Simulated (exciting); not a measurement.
Consider LaF3, space group I4/mmm.

```xyz
4
Lattice="-1.8845 1.8845 3.2880 1.8845 -1.8845 3.2880 1.8845 1.8845 -3.2880" Properties=species:S:1:pos:R:3 pbc="T T T"
La    0.0000    0.0000    0.0000
F     0.0000    0.0000    3.2880
F     0.0000    1.8845    1.6440
F     1.8845    0.0000    1.6440
```

Absorber: atom 1, with 8 F at 2.50 Å and 4 F at 2.67 Å (distorted cuboctahedral, site symmetry 4/mmm). Method: exciting, all-electron LAPW+lo, LDA, spinor conduction states, exchange and screened direct term (singlet BSE), 2×2×1 shifted k points, 40 conduction spinor bands, |G+q| up to 4 bohr⁻¹ (3.2 in the exchange term), full RPA screening with nempty = 53, Lorentzian half width 0.41 eV.

Predict the La M₄,₅ near-edge structure at this level.

Bound core exciton? Yes on this mesh: the first bright state (over 5 % of the brightest) lies at -15.16 eV from the Kohn–Sham onset; weaker or dark states reach down to -16.22 eV. Maxima (height): -14.8 eV (1.00) and 1.9 eV (0.59).

Energy from the Kohn–Sham onset, core level to the lowest empty state found on the meshes used; Im ε in relative units:

| E (eV) | Im ε |
| --- | --- |
| -18.0 | 0.02 |
| -17.5 | 0.03 |
| -17.0 | 0.04 |
| -16.5 | 0.08 |
| -16.0 | 0.17 |
| -15.5 | 0.33 |
| -15.0 | 0.81 |
| -14.5 | 0.68 |
| -14.0 | 0.22 |
| -13.5 | 0.10 |
| -13.0 | 0.05 |
| -12.5 | 0.03 |
| -12.0 | 0.02 |
| -11.5 | 0.02 |
| -11.0 | 0.01 |
| -10.5 | 0.01 |
| -10.0 | 0.01 |
| -9.5 | 0.01 |
| -9.0 | 0.01 |
| -8.5 | 0.01 |
| -8.0 | 0.01 |
| -7.5 | 0.00 |
| -7.0 | 0.00 |
| -6.5 | 0.00 |
| -6.0 | 0.00 |
| -5.5 | 0.00 |
| -5.0 | 0.00 |
| -4.5 | 0.01 |
| -4.0 | 0.01 |
| -3.5 | 0.01 |
| -3.0 | 0.01 |
| -2.5 | 0.01 |
| -2.0 | 0.01 |
| -1.5 | 0.01 |
| -1.0 | 0.02 |
| -0.5 | 0.03 |
| 0.0 | 0.04 |
| 0.5 | 0.09 |
| 1.0 | 0.22 |
| 1.5 | 0.53 |
| 2.0 | 0.58 |
| 2.5 | 0.24 |
| 3.0 | 0.09 |
| 3.5 | 0.05 |
| 4.0 | 0.03 |
| 4.5 | 0.02 |
| 5.0 | 0.01 |
| 5.5 | 0.01 |
| 6.0 | 0.01 |
| 6.5 | 0.01 |
| 7.0 | 0.01 |
| 7.5 | 0.01 |
| 8.0 | 0.01 |
| 8.5 | 0.01 |
| 9.0 | 0.01 |
| 9.5 | 0.01 |
| 10.0 | 0.01 |
| 10.5 | 0.01 |
| 11.0 | 0.01 |
| 11.5 | 0.01 |
| 12.0 | 0.01 |
| 12.5 | 0.01 |
| 13.0 | 0.01 |
| 13.5 | 0.01 |
| 14.0 | 0.00 |
| 14.5 | 0.00 |
| 15.0 | 0.00 |
| 15.5 | 0.00 |
| 16.0 | 0.00 |
| 16.5 | 0.00 |
| 17.0 | 0.00 |
| 17.5 | 0.00 |
| 18.0 | 0.00 |
| 18.5 | 0.00 |
| 19.0 | 0.00 |
| 19.5 | 0.00 |
| 20.0 | 0.00 |
| 20.5 | 0.00 |
| 21.0 | 0.00 |
| 21.5 | 0.00 |
| 22.0 | 0.00 |
| 22.5 | 0.00 |
| 23.0 | 0.00 |
| 23.5 | 0.00 |
| 24.0 | 0.00 |
| 24.5 | 0.00 |
| 25.0 | 0.00 |
| 25.5 | 0.00 |
| 26.0 | 0.00 |
| 26.5 | 0.00 |
| 27.0 | 0.00 |
| 27.5 | 0.00 |
| 28.0 | 0.00 |
| 28.5 | 0.00 |
| 29.0 | 0.00 |
| 29.5 | 0.00 |
| 30.0 | 0.00 |
| 30.5 | 0.00 |
| 31.0 | 0.00 |

Binding energies aren't converged on 4 k points, and the weak maxima beyond the white lines are largely noise of the mesh. The 3d–f Coulomb and exchange terms need higher kernel cutoffs, and a higher angular limit than lmaxemat = 3, so the multiplet shape isn't converged and the effect of exchange is likely too small. The zero comes from the unshifted 4×4×4 ground-state mesh; it is exact only where the band minimum lies on that mesh. The Kohn–Sham onset, 809 eV, is no photon energy (tabulated edge of the element: 836 eV): the scale needs a rigid shift. Bands and screening come from semilocal DFT, whose small gap overscreens. Charge-transfer satellites and vibrations lie outside this two-particle theory. The structure is a published determination, not relaxed.

Wall times in the study that this comes from, which may hold more runs than are used here (exciting, LDA, LAPW, spin-orbit, LaF3, 4 atoms), on shared hosts:

| run | k-mesh | empty bands | hardware | runs | wall time |
| --- | --- | --- | --- | --- | --- |
| SCF | 4×4×4 | – | 8 MPI ranks of Arm Neoverse N1 | 2 | 90 s to 1.7 min each |
| core-level BSE | 2×2×1 | 40 | 4 MPI ranks × 2 threads of Arm Neoverse N1 | 1 | 54 min |

Each time is that of one step. Some steps read the files of earlier runs, which need not all be listed here.

[Banner, clock and machine lines of the logs are left out without a mark of their own.]

[Logs are printed without paths, hosts, clocks, repeated set-up lines and the standing remarks that a program may print on its own settings, such as how far it seeks lower states.]

[Hosts, paths, dates, database ids (printed as entryN), source tags and the programs' standing remarks are cut or masked in the printed files.]
